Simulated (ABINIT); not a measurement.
# NbAgO3 (Pm-3m): G0W0 with ABINIT, start to end, part 3 of 3

Aim: the G0W0 gap of NbAgO3 (Pm-3m) on LDA, step by step.

ABINIT 10.8.3.22 (patched build); LDA and many-body steps on it, plane waves. Known limits of the many-body steps: not at the basis limit; d shell near the gap, gap tends to lie low; no spin-orbit coupling; coarse k mesh.

So far. Step 4 (Empty states on the mesh, 2×2×2 mesh, 142 bands): On this mesh the gap is 1.309 eV. Step 5 (Screening, 2×2×2 mesh, 130 bands, screening to 176.9 eV): Local fields lower ε∞ by 5 %. On a Γ-centred mesh this coarse the value itself is usually too large, while a short band sum pulls it down.

## 6. Self-energy, 2×2×2 mesh, 130 bands, screening to 176.9 eV

The self-energy is evaluated for the states that the input lists, and the levels follow from it, in one-shot runs by the linearised quasiparticle equation.

This step: G0W0 on LDA, plane waves, norm-conserving pseudopotentials.

run.abi reads:

```
acell 3*1.0 Angstrom
rprim 
  4.023986000000 0.000000000000 0.000000000000
  0.000000000000 4.023986000000 0.000000000000
  0.000000000000 0.000000000000 4.023986000000
ntypat 3
znucl 41 47 8
natom 5
typat 1 2 3 3 3
xred 
  0.000000000000 0.000000000000 0.000000000000
  0.500000000000 0.500000000000 0.500000000000
  0.500000000000 0.000000000000 0.000000000000
  0.000000000000 0.500000000000 0.000000000000
  0.000000000000 0.000000000000 0.500000000000
pp_dirpath "pseudos"
pseudos "Nb.upf, Ag.upf, O.upf"
ecut 39
ngkpt 2 2 2
nshiftk 1
shiftk 0 0 0
kptopt 1
chksymbreak 0
istwfk *1
occopt 1
irdwfk 1
optdriver 4
nband 130
gwcalctyp 0
ecutsigx 39
symsigma 1
nkptgw 3
kptgw 
  0.5000000000 0.5000000000 0.0000000000
  0.5000000000 0.0000000000 0.0000000000
  0.0000000000 0.0000000000 0.0000000000
bdgw 
  23 27
  24 28
  23 28
ecuteps 6.5
irdscr 1
ppmodel 1
indata_prefix "in"
outdata_prefix "out"
tmpdata_prefix "tmp"
```

Command:

```sh
> abinit run.abi > log
```

Numbers of over 12 decimals in the logs are rounded to 6 here.

Output:

```text
.Version 10.8.3.22 of ABINIT. v10.8.2 released Aug 2026.

 Symmetries : space group Pm -3 m (#221); Bravais cP (primitive cubic)
[... echo of the input left out ...]
== DATASET  1 ==================================================================
-   mpi_nproc: 1, omp_nthreads: -1 (-1 if OMP is not activated)

--- !DatasetInfo
iteration_state: {dtset: 1, }
dimensions: {natom: 5, nkpt: 4, mband: 130, nsppol: 1, nspinor: 1, nspden: 1, mpw: 5137, }
cutoff_energies: {ecut:  39.0, pawecutdg:  -1.0, }
electrons: {nelect:   5.00000000E+01, charge:   0.00000000E+00, occopt:   1.00000000E+00, tsmear:   1.00000000E-02, }

 SIGMA: Calculation of the GW corrections

 Based on a program developped by R.W. Godby, V. Olevano, G. Onida, and L. Reining.
 Incorporated in ABINIT by V. Olevano, G.-M. Rignanese, and M. Torrent.
.Using double precision arithmetic ; gwpc =  8

[... cell and pseudopotentials left out ...]
--------------------------------------------------------------------------------

 ==== K-mesh for the wavefunctions ====
 Number of points in the irreducible wedge :     4
[... list of points left out ...]
 Together with 48 symmetry operations and time-reversal symmetry
 yields     8 points in the full Brillouin Zone.

 ==== Q-mesh for screening function ====
 Number of points in the irreducible wedge :     4
[... list of points left out ...]
 Together with 48 symmetry operations and time-reversal symmetry
 yields     8 points in the full Brillouin Zone.

 vcoul_init : cutoff-mode = AUXILIARY_FUNCTION
 q-points for optical limit:   1
     1)      0.000010    0.000020    0.000030
 setmesh: FFT mesh size selected  =    45x   45x   45
          total number of points  =        91125

 Number of electrons calculated from density =   50.0000; Expected =   50.0000
 average of density, n =  0.113711
 r_s =    1.2805
 omega_plasma =   32.5280 [eV]

 === KS Band Gaps ===
  >>>> For spin  1
   Minimum direct gap =   1.5134 [eV], located at k-point      :   0.5000  0.0000  0.0000
   Fundamental gap    =   1.3087 [eV], Top of valence bands at :   0.5000  0.5000  0.0000
                                       Bottom of conduction at :   0.5000  0.0000  0.0000
 SIGMA fundamental parameters:
 PLASMON POLE MODEL  1
 number of plane-waves for SigmaX                 5137
 number of plane-waves for SigmaC and W            365
 number of plane-waves for wavefunctions          5137
 number of bands                                   130
 number of independent spin polarizations            1
 number of spinorial components                      1
 number of k-points in IBZ                           4
 number of q-points in IBZ                           4
 number of symmetry operations                      48
 number of k-points in BZ                            8
 number of q-points in BZ                            8
 number of frequencies for dSigma/dE                 9
 frequency step for dSigma/dE [eV]                0.25
 number of omega for Sigma on real axis              0
 max omega for Sigma on real axis  [eV]           0.00
 zcut for avoiding poles [eV]                     0.10

 EPSILON^-1 parameters (SCR file):
 dimension of the eps^-1 matrix on file            365
 dimension of the eps^-1 matrix used               365
 number of plane-waves for wavefunctions          5137
 number of bands                                   130
 number of q-points in IBZ                           4
 number of frequencies                               2
 number of real frequencies                          1
 number of imag frequencies                          1

 matrix elements of self-energy operator (all in [eV])

 Perturbative Calculation

--- !SelfEnergy_ee
iteration_state: {dtset: 1, }
kpoint     : [   0.500,    0.500,    0.000, ]
spin       : 1
KS_gap     :    3.797
QP_gap     :    4.806
Delta_QP_KS:    1.009
data: !SigmaeeData |
     Band     E0 <VxcDFT>   SigX SigC(E0)      Z dSigC/dE  Sig(E)    E-E0       E
       23   5.202 -23.628 -29.334   5.364   0.798  -0.253 -23.901  -0.273   4.930
       24   5.202 -23.628 -29.334   5.364   0.798  -0.253 -23.901  -0.273   4.930
       25   5.828 -21.234 -26.089   5.144   0.768  -0.302 -21.012   0.222   6.050
       26   9.625 -18.661 -12.514  -4.568   0.779  -0.283 -17.430   1.231  10.856
       27   9.625 -18.661 -12.514  -4.568   0.779  -0.283 -17.430   1.231  10.856

--- !SelfEnergy_ee
iteration_state: {dtset: 1, }
kpoint     : [   0.500,    0.000,    0.000, ]
spin       : 1
KS_gap     :    1.513
QP_gap     :    2.663
Delta_QP_KS:    1.150
data: !SigmaeeData |
     Band     E0 <VxcDFT>   SigX SigC(E0)      Z dSigC/dE  Sig(E)    E-E0       E
       24   5.623 -22.855 -28.360   5.426   0.784  -0.276 -22.917  -0.061   5.561
       25   5.623 -22.855 -28.360   5.426   0.784  -0.276 -22.917  -0.061   5.561
       26   7.136 -16.038  -9.802  -4.886   0.806  -0.241 -14.950   1.088   8.224
       27   9.593 -18.628 -12.538  -4.518   0.780  -0.282 -17.402   1.226  10.819
       28   9.593 -18.628 -12.538  -4.518   0.780  -0.282 -17.402   1.226  10.819

--- !SelfEnergy_ee
iteration_state: {dtset: 1, }
kpoint     : [   0.000,    0.000,    0.000, ]
spin       : 1
KS_gap     :    2.559
QP_gap     :    3.435
Delta_QP_KS:    0.876
data: !SigmaeeData |
     Band     E0 <VxcDFT>   SigX SigC(E0)      Z dSigC/dE  Sig(E)    E-E0       E
       23   4.728 -20.178 -25.329   5.368   0.767  -0.304 -20.012   0.166   4.894
       24   4.728 -20.178 -25.329   5.368   0.767  -0.304 -20.012   0.166   4.894
       25   4.728 -20.178 -25.329   5.368   0.767  -0.304 -20.012   0.166   4.894
       26   7.287 -16.852 -10.956  -4.601   0.805  -0.243 -15.810   1.042   8.329
       27   7.287 -16.852 -10.956  -4.601   0.805  -0.243 -15.810   1.042   8.329
       28   7.287 -16.852 -10.956  -4.601   0.805  -0.243 -15.810   1.042   8.329

== END DATASET(S) ==============================================================
================================================================================

 -outvars: echo values of variables after computation  --------
           etotal      0.0000000000E+00
            nband         130
             nkpt           4
          spgroup         221
 [... the other variables as echoed above ...]

 Calculation completed.
```

Run time: 75 s. Hardware: 1 MPI rank of Arm Neoverse V1, shared host; peak memory 0.42 GiB.

This step gave:

```
G0W0 gap on the points computed              : 2.174 eV
starting gap on the mesh                     : 1.309 eV
k of the valence top                         : 0.5, 0.5, 0
k of the conduction bottom                   : 0.5, 0, 0
Z at the valence top                         : 0.768
Z at the conduction bottom                   : 0.806
least direct G0W0 gap on the computed points : 2.663 eV
```

The gap on the mesh goes from 1.31 eV to 2.17 eV, a correction of +0.87 eV.

Limits: finite bands, cutoff and mesh; d shell near the gap, gap tends to lie low; no spin-orbit coupling; coarse k mesh. v1 is the top filled band, c1 the lowest empty one. The levels before and after the correction (eV, zero at the valence-band top of each column):

```csv
,conduction bottom,valence top
Kohn-Sham,1.31,0.00
G0W0,2.17,0.00
```

|  | level | energy (eV) |
| --- | --- | --- |
| Kohn-Sham | (0.5 0.5 0) v3-v2 | -0.625 |
| Kohn-Sham | (0.5 0.5 0) v1 | 0.000 |
| Kohn-Sham | (0.5 0.5 0) c1-c2 | 3.797 |
| Kohn-Sham | (0.5 0 0) v2-v1 | -0.205 |
| Kohn-Sham | (0.5 0 0) c1 | 1.309 |
| Kohn-Sham | (0.5 0 0) c2-c3 | 3.766 |
| G0W0 | (0.5 0.5 0) v3-v2 | -1.120 |
| G0W0 | (0.5 0.5 0) v1 | 0.000 |
| G0W0 | (0.5 0.5 0) c1-c2 | 4.806 |
| G0W0 | (0.5 0 0) v2-v1 | -0.489 |
| G0W0 | (0.5 0 0) c1 | 2.174 |
| G0W0 | (0.5 0 0) c2-c3 | 4.769 |

## 7. Where the time went

Times are wall times on 1 MPI rank of Arm Neoverse V1, shared host, good to a factor of about two.

```csv
step,time,share,memory (GiB)
ground state,2.6 min,28 %,0.11
bands along the symmetry lines,2.8 min,30 %,0.18
empty states on the mesh,97 s,17 %,0.11
screening,70 s,12 %,0.39
self-energy,75 s,13 %,0.42
```

## 8. Summary of results

| Property | Result |
| --- | --- |
| LDA gap | 1.31 eV, indirect |
| G0W0 gap on the mesh | 2.17 eV |
| GW settings | 2×2×2 mesh, 130 bands, screening to 176.9 eV, Godby-Needs plasmon pole |
| known limits | not at the basis limit; d shell near the gap, gap tends to lie low; no spin-orbit coupling; coarse k mesh |

G0W0 moves the gap on the mesh from 1.31 eV to 2.17 eV (+0.87 eV), with Z of 0.77 and 0.81 at the edges. Local fields lower the RPA ε∞ on this mesh from 19.31 to 18.30; a Γ-centred mesh this coarse tends to raise both, most where the direct gap is narrow, while a short band sum lowers them. Only 3 of the mesh's irreducible points were corrected, so a valley elsewhere could overtake. Bands and cutoff are finite, so the gap is not at the basis limit. The miss can reach some tenths of an eV and take either sign; the mesh is an error of its own. In the G0W0 run levels were corrected at 3 k points alone, so a gap called «on the mesh» is the least over those, and an edge elsewhere would be missed. The 2×2×2 mesh is coarse for this cell, which bears on the long-range parts of exchange and screening. This is the ideal cubic cell; many perovskites, halides above all, are cubic only on average, and local tilts or off-centring can widen the gap. A d shell, filled or nearly so, lies near the gap. One-shot GW converges very slowly in bands there, not always from below, and on a semilocal start the gap tends to come out low; starts rich in exact exchange can overshoot instead. The many-body steps are scalar-relativistic: spin-orbit coupling is not in them.

[Paths, hosts, dates, memory and timing lines, banners, echoed tables and standing remarks are left out of the program output.]

[Logs are printed without paths, hosts, clocks, repeated set-up lines and the standing remarks that a program may print on its own settings, such as how far it seeks lower states.]

[Runs of the session that timed out or met a known fault of the program may be left out.]

[Hosts, paths, dates, database ids (printed as entryN), source tags and the programs' standing remarks are cut or masked in the printed files.]

[G0W0 gaps are taken among the corrected bands and points alone; a level outside them can change the order at an edge.]

[Where the unnamed code stands beside ABINIT at settings called matched, ABINIT's density can come from a denser mesh and the files from another edition; pairs whose starting gaps differed by over 0.03 eV were left out, so agreement reads better than it is.]
